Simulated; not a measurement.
# Phonons of MoSe2 (P6_3/mmc) against volume, part 4 of 4

Wanted: Grüneisen parameters and pressure coefficients of the modes of MoSe2 (P6_3/mmc).

DFT PBE+D3(BJ), scalar-relativistic, plane waves, PAW; PAW set soft_1.

So far, mean high-frequency dielectric constant: step 5 (modes at rest) 14.3; step 7 (volume ratio 1.06) 13.2; step 9 (volume ratio 0.9) 16.4.

The database entry behind the starting cell has ideal inner coordinates that were not refined, so it need not match the best structure at ambient conditions.

## (10) All members side by side

The members are set side by side, also those not shown above.

Each row is one cell with its response, relaxed at fixed volume as far as symmetry leaves anything free; energies are extrapolated to zero smearing, and E0 is that at rest; the axis is the Cartesian z axis of the cell; shape and atoms are relaxed in each cell where symmetry leaves them free. State of the crystal along the series:

```
volume ratio  V (Å³/atom)  pressure (GPa)  E - E0 (meV/atom)  first cell vector (Å)  third cell vector (Å)  gap on mesh (eV)  ε∞ along the axis  ε∞ across the axis, mean  ε0 along the axis  ε0 across the axis, mean  largest Born charge in size, a third of the trace (e)  top mode with the field, highest of q along x, y and z (cm⁻¹)
         0.9        17.76           8.021              42.04                  3.198                  12.03            0.4142              12.99                     18.09              13.26                     18.75                                                  1.773                                                          365.4
        0.92        18.15            5.82              25.06                  3.217                  12.15            0.4895              12.05                     17.87              12.29                     18.51                                                   1.73                                                          361.4
        0.94        18.55           3.944               13.1                  3.235                  12.28            0.5623              11.18                     17.67              11.39                     18.28                                                  1.688                                                          357.9
        0.96        18.94           2.362              5.397                  3.251                  12.42            0.6329              10.37                     17.47              10.56                     18.06                                                  1.643                                                          354.9
        0.98        19.34           1.053              1.243                  3.265                  12.57            0.7027              9.605                     17.26               9.77                     17.84                                                  1.602                                                          352.2
        0.99        19.53          0.4924             0.2959                  3.271                  12.65            0.7374              9.241                     17.16              9.393                     17.73                                                  1.583                                                          351.1
           1        19.73       -0.003908                  0                  3.277                  12.73            0.7725              8.888                     17.05              9.027                     17.61                                                  1.562                                                            350
        1.02        20.13         -0.8414              1.089                  3.287                   12.9            0.8416              8.213                     16.84              8.329                     17.39                                                  1.524                                                          348.2
        1.04        20.52          -1.471              3.973                  3.295                  13.09            0.9115               7.58                     16.61              7.675                     17.14                                                  1.488                                                          346.8
        1.06        20.91          -1.918              8.182                  3.302                  13.29             0.982              6.987                     16.36              7.064                     16.89                                                  1.456                                                          345.7
```

Without the LO-TO term; each mode is tracked from rest by its pattern, and modes that stay within 0.3 cm⁻¹ of each other stand once; shape and atoms are relaxed in each cell where symmetry leaves them free. Optical modes along the series:

```
V (Å³/atom)  mode 4 E2g (cm⁻¹)  mode 6 B1g (cm⁻¹)  mode 7 E2u (cm⁻¹)  mode 9 E1g (cm⁻¹)  mode 11 B2u (cm⁻¹)  mode 12 A1g (cm⁻¹)  mode 13 (cm⁻¹)  mode 15 (cm⁻¹)  mode 17 A2u (cm⁻¹)  mode 18 B1g (cm⁻¹)
      17.76              49.17              89.46              171.3              177.6               246.4                 263           292.5           293.3               358.3               365.4
      18.15              45.09              81.66              169.9              175.1               244.2               258.3           290.1           290.7               355.2               361.4
      18.55              41.14              73.93              168.5              172.9               242.2               254.1           287.8           288.3               352.4               357.9
      18.94              37.31              66.32              167.3              170.8               240.5               250.4           285.7           286.1               349.9               354.9
      19.34              33.63              58.79              166.2              169.1               239.1               247.1           283.8           284.2               347.9               352.2
      19.53              31.85              55.07              165.7              168.3               238.4               245.6             283           283.3                 347               351.1
      19.73              30.09              51.36              165.3              167.5               237.9               244.2           282.3           282.5               346.2                 350
      20.13              26.72              44.12              164.5              166.2               236.9               241.8           280.9           281.1               344.8               348.2
      20.52               23.5              37.03              163.8              165.2               236.2               239.8           279.9             280               343.9               346.8
      20.91              20.49               30.1              163.3              164.3               235.6               238.2           279.1           279.1               343.2               345.7
```

From cubic fits (parabolas where under five rows exist) of ln ω and P against ln V through the rows within about 4 % of rest: γ = −d ln ω / d ln V and dω/dP = γ ω / B. Slopes at rest:

```
       mode  fitted frequency at rest (cm⁻¹)  Grüneisen parameter γ  dω/dP (cm⁻¹/GPa)
 mode 4 E2g                             30.1                   5.75              3.67
 mode 6 B1g                             51.4                   7.15              7.79
 mode 7 E2u                            165.3                   0.26              0.92
 mode 9 E1g                            167.5                   0.42              1.51
mode 11 B2u                            237.9                   0.23              1.15
mode 12 A1g                            244.2                   0.54               2.8
    mode 13                            282.3                   0.26              1.55
    mode 15                            282.5                   0.27              1.64
mode 17 A2u                            346.2                   0.22               1.6
mode 18 B1g                              350                   0.29              2.14
```

## (11) Outcome

```json
{
 "members": "10",
 "highest optical mode at the zone centre (no LO-TO term), at rest": "350.0 cm⁻¹",
 "bulk modulus at rest": "47.1 GPa",
 "mode 13, γ": "0.26",
 "mode 15, γ": "0.27",
 "mode 17 A2u, γ": "0.22",
 "mode 18 B1g, γ": "0.29"
}
```

The series spans -1.9 to 8.0 GPa, and the slope at rest gives a bulk modulus of 47 GPa. Among the modes in the table of slopes γ runs from 0.22 (mode 17 A2u) to 7.15 (mode 6 B1g). ε∞ along z is 8.89 at rest, with d ln ε∞ / d ln V = -3.92. One k mesh and one cutoff serve the ground states and modes of all volumes; the field response picks its own mesh. These are harmonic frequencies at zero temperature: anharmonic shifts, linewidths and thermal expansion are left out. In the phonons the program holds the C6 weights of the dispersion term fixed, leaving out their change with coordination. Only the zone centre was solved, so an instability at another wavevector cannot show here.

Measured cost of this study's runs, whether or not they are used above (PBE+D3(BJ), MoSe2, 6 atoms, k-mesh 12×12×3, cutoff 420 eV), all on 4 threads of Intel Xeon Platinum 8488C (Sapphire Rapids), shared host:

| run | runs | wall time |
| --- | --- | --- |
| cell relaxation | 7 | 16 to 22 s each |
| DFPT phonons | 7 | 2.5 to 3.1 min each |

[Logs are printed without paths, hosts, clocks, repeated set-up lines and the standing remarks that a program may print on its own settings, such as how far it seeks lower states.]

[Hosts, paths, dates, database ids (printed as entryN), source tags and the programs' standing remarks are cut or masked in the printed files.]
